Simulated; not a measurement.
# SnF4 (I4/mmm): the host for defect calculations, part 3 of 3

Before any defect goes in: SnF4 (I4/mmm) at rest, and how it screens a charge.

Plane-wave PAW DFT, LDA; relaxation of the host's cell and atoms (the session's first sound run).

So far, mean electronic dielectric tensor: step 3 (dielectric tensors of the host) 2.56.

**6. Host on a dense mesh**

This step: plane-wave PAW DFT, LDA; single point of the defect-free host, a test of the k-point sampling.

System of this step: SnF4 (I4/mmm). The structure is tetragonal, space group I4/mmm (No. 139). The conventional cell has a = 4.041 Å, b = 4.041 Å, c = 7.571 Å, α = 90.00°, β = 90.00°, γ = 90.00°. Nearest to Sn lie 6 F at 1.88 to 2.02 Å. Nearest to F lie 1 Sn at 1.88 Å. F has 2 Sn at 2.02 Å nearest. Farther neighbours and most contacts between anions are not listed.

Input file dense/input.yaml:

```yaml
crystal:
  lattice:
    - [-2.0206658311, 2.0206658311, 3.7852708551]
    - [2.0206658311, -2.0206658311, 3.7852708551]
    - [2.0206658311, 2.0206658311, -3.7852708551]
  atoms:
    - { symbol: Sn, position: [0.0, 0.0, 0.0] }
    - { symbol: F, position: [0.7513603541, 0.7513603541, 0.0] }
    - { symbol: F, position: [0.5, 0.0, 0.5] }
    - { symbol: F, position: [0.0, 0.5, 0.5] }
    - { symbol: F, position: [0.2486396459, 0.2486396459, 0.0] }
basis:
  ecutwfc: 420
  xc_grid: 2
hamiltonian:
  xc: lda
kpoints:
  mp_grid: { grid: [10, 10, 10] }
scf:
  occupations: { method: fermi_dirac, width: 0.01 }
  max_iter: 100
  lower_state_search: "off"
checkpoint:
  write: "../dense.run"
  compress: false
  write_wavefunctions: false
  write_every: 100000
```

Run with:

```sh
$ dft run input.yaml --threads 4 --pin off --max-ram 9420MiB --backend cpu --events-out ev --progress --plain --runs-dir out
```

Numbers of over 12 decimals in the logs are rounded to 6 here.

The log of the run:

```text
[...]
Crystal: 5 atoms, lattice volume = 61.822 Å³
Basis set: ecut = 420 eV, 1225 PW (Γ), exchange–correlation on 64×64×64 points (8 copies of the dense FFT grid, shifted against one another)
Bands: 26, of which v1, the nominal top of the filled ones, is band 21 counted from 1 (20 counted from 0)
Symmetry: 16 space group operations
[...]
k-points: 102 of 1000
[...]
SCF iter   1: F=—  HF=-9055.228446 eV  |F-HF|=—  |Δ(HF+E_count)|=         —  Δρ=2.18e-2  dr2=2.00e-1  ethr=1.77e-3  ⟨swp⟩=6.3  Hψ=12610  notcnv=0
[...]
SCF iter   7: F=-9055.165868 eV  HF=-9055.165868 eV  |F-HF|=1.91e-9  |Δ(HF+E_count)|=   3.11e-8  Δρ=4.28e-6  dr2=4.33e-9  ethr=2.38e-10  ⟨swp⟩=2.1  Hψ=5116  notcnv=0
SCF 1 converged in 7 iterations: F = -9055.165868 eV  dr2 = 4.33e-9
[...]
SCF converged after 7 iterations
Free energy (F): -9055.165868 eV
[...]
Internal energy: -9055.165868 eV  (E = F + TS)
E sigma→0 (E₀):  -9055.165868 eV
Fermi energy:    4.550399 eV
[...]
```

Run time: 2 s. Hardware: 4 threads of Arm Neoverse V1, shared host; peak memory 0.41 GiB; 7.3 s of CPU time.

**7. Defect free supercell at the zone centre**

The supercell is run at the zone centre, to see how far that sampling misses the dense mesh.

System of this step: SnF4 (I4/mmm). It takes space group I4/mmm (No. 139, tetragonal). The conventional cell has a = 4.041 Å, b = 4.041 Å, c = 7.571 Å, α = 90.00°, β = 90.00°, γ = 90.00°. Nearest to Sn lie 6 F at 1.88 to 2.02 Å. Nearest to F lie 1 Sn at 1.88 Å. Nearest to F lie 2 Sn at 2.02 Å. Farther neighbours and most contacts between anions are not listed.

Input file pristine.sampling_gamma/input.yaml:

```yaml
crystal:
  lattice:
    - [-4.0413316622, 4.0413316622, 7.5705417103]
    - [4.0413316622, -4.0413316622, 7.5705417103]
    - [4.0413316622, 4.0413316622, -7.5705417103]
  atoms:
    - { symbol: Sn, position: [0.0, 0.0, 0.0] }
    - { symbol: F, position: [0.375680177, 0.375680177, 0.0] }
    - { symbol: F, position: [0.25, 0.0, 0.25] }
    - { symbol: F, position: [0.0, 0.25, 0.25] }
    - { symbol: F, position: [0.124319823, 0.124319823, 0.0] }
    - { symbol: Sn, position: [0.0, 0.0, 0.5] }
    - { symbol: F, position: [0.375680177, 0.375680177, 0.5] }
    - { symbol: F, position: [0.25, 0.0, 0.75] }
    - { symbol: F, position: [0.0, 0.25, 0.75] }
    - { symbol: F, position: [0.124319823, 0.124319823, 0.5] }
    - { symbol: Sn, position: [0.0, 0.5, 0.0] }
    - { symbol: F, position: [0.375680177, 0.875680177, 0.0] }
    - { symbol: F, position: [0.25, 0.5, 0.25] }
    - { symbol: F, position: [0.0, 0.75, 0.25] }
    - { symbol: F, position: [0.124319823, 0.624319823, 0.0] }
    - { symbol: Sn, position: [0.0, 0.5, 0.5] }
    - { symbol: F, position: [0.375680177, 0.875680177, 0.5] }
    - { symbol: F, position: [0.25, 0.5, 0.75] }
    - { symbol: F, position: [0.0, 0.75, 0.75] }
    - { symbol: F, position: [0.124319823, 0.624319823, 0.5] }
    - { symbol: Sn, position: [0.5, 0.0, 0.0] }
    - { symbol: F, position: [0.875680177, 0.375680177, 0.0] }
    - { symbol: F, position: [0.75, 0.0, 0.25] }
    - { symbol: F, position: [0.5, 0.25, 0.25] }
    - { symbol: F, position: [0.624319823, 0.124319823, 0.0] }
    - { symbol: Sn, position: [0.5, 0.0, 0.5] }
    - { symbol: F, position: [0.875680177, 0.375680177, 0.5] }
    - { symbol: F, position: [0.75, 0.0, 0.75] }
    - { symbol: F, position: [0.5, 0.25, 0.75] }
    - { symbol: F, position: [0.624319823, 0.124319823, 0.5] }
    - { symbol: Sn, position: [0.5, 0.5, 0.0] }
    - { symbol: F, position: [0.875680177, 0.875680177, 0.0] }
    - { symbol: F, position: [0.75, 0.5, 0.25] }
    - { symbol: F, position: [0.5, 0.75, 0.25] }
    - { symbol: F, position: [0.624319823, 0.624319823, 0.0] }
    - { symbol: Sn, position: [0.5, 0.5, 0.5] }
    - { symbol: F, position: [0.875680177, 0.875680177, 0.5] }
    - { symbol: F, position: [0.75, 0.5, 0.75] }
    - { symbol: F, position: [0.5, 0.75, 0.75] }
    - { symbol: F, position: [0.624319823, 0.624319823, 0.5] }
basis:
  ecutwfc: 420
  xc_grid: 2
hamiltonian:
  xc: lda
kpoints:
  mp_grid: { grid: [1, 1, 1] }
scf:
  occupations: { method: fermi_dirac, width: 0.01 }
  max_iter: 100
  lower_state_search: "off"
checkpoint:
  write: "../pristine.sampling_gamma.run"
  compress: false
  write_wavefunctions: false
  write_every: 100000
```

The log of the run:

```text
[...]
Crystal: 40 atoms, lattice volume = 494.579 Å³
Basis set: ecut = 420 eV, 9669 PW (Γ), exchange–correlation on 128×128×128 points (8 copies of the dense FFT grid, shifted against one another)
Bands: 208, of which v1, the nominal top of the filled ones, is band 168 counted from 1 (167 counted from 0)
Symmetry: 128 space group operations
[...]
k-points: 1
[...]
SCF iter   1: F=—  HF=-72441.685120 eV  |F-HF|=—  |Δ(HF+E_count)|=         —  Δρ=2.13e-2  dr2=1.53e0  ethr=1.77e-3  ⟨swp⟩=5.0  Hψ=802  notcnv=0  defer=15
[...]
SCF iter   8: F=-72441.205274 eV  HF=-72441.205274 eV  |F-HF|=1.08e-9  |Δ(HF+E_count)|=   2.42e-8  Δρ=1.80e-6  dr2=1.88e-8  ethr=2.98e-11  ⟨swp⟩=3.0  Hψ=447  notcnv=0
SCF 1 converged in 8 iterations: F = -72441.205274 eV  dr2 = 1.88e-8
[...]
SCF converged after 8 iterations
Free energy (F): -72441.205274 eV
[...]
Internal energy: -72441.205274 eV  (E = F + TS)
E sigma→0 (E₀):  -72441.205274 eV
Fermi energy:    4.560741 eV
[...]
```

The job ended after 2 s (4 threads; peak memory 0.59 GiB).

**8. Summary of results**

| Quantity | Value |
| --- | --- |
| primitive cell vectors, lengths | 4.743, 4.743, 4.743 Å |
| electronic dielectric constant | 2.56 |
| static dielectric constant | principal values (4.33, 12.48, 12.48) |
| gap on the k-mesh of the response run (PBEsol) | 3.46 eV |
| supercell relaxed in its symmetry less the displaced and relaxed one | 0.000 eV |
| energy an atom at the zone centre alone less that on the dense mesh | 0.003 eV |

In words: Step 5: The energy fell by 0.869 eV from the randomly displaced start; the atoms end within 0.005 Å of the sites as typed, once the mean shift is taken out. The displaced cell ends within 0.01 eV of the symmetric one relaxed in its symmetry, so no lower structure shows in this supercell. The k-mesh can miss the band edges, so this gap is an upper bound at this level. All at zero temperature.

[Logs are printed without paths, hosts, clocks, repeated set-up lines and the standing remarks that a program may print on its own settings, such as how far it seeks lower states.]

[Hosts, paths, dates, database ids (printed as entryN), source tags and the programs' standing remarks are cut or masked in the printed files.]

[Runs of the host that timed out are not shown.]

[For some hosts the program warned that the k-mesh of the response run may be too coarse for force constants and the static dielectric constant; such warnings are not always shown.]
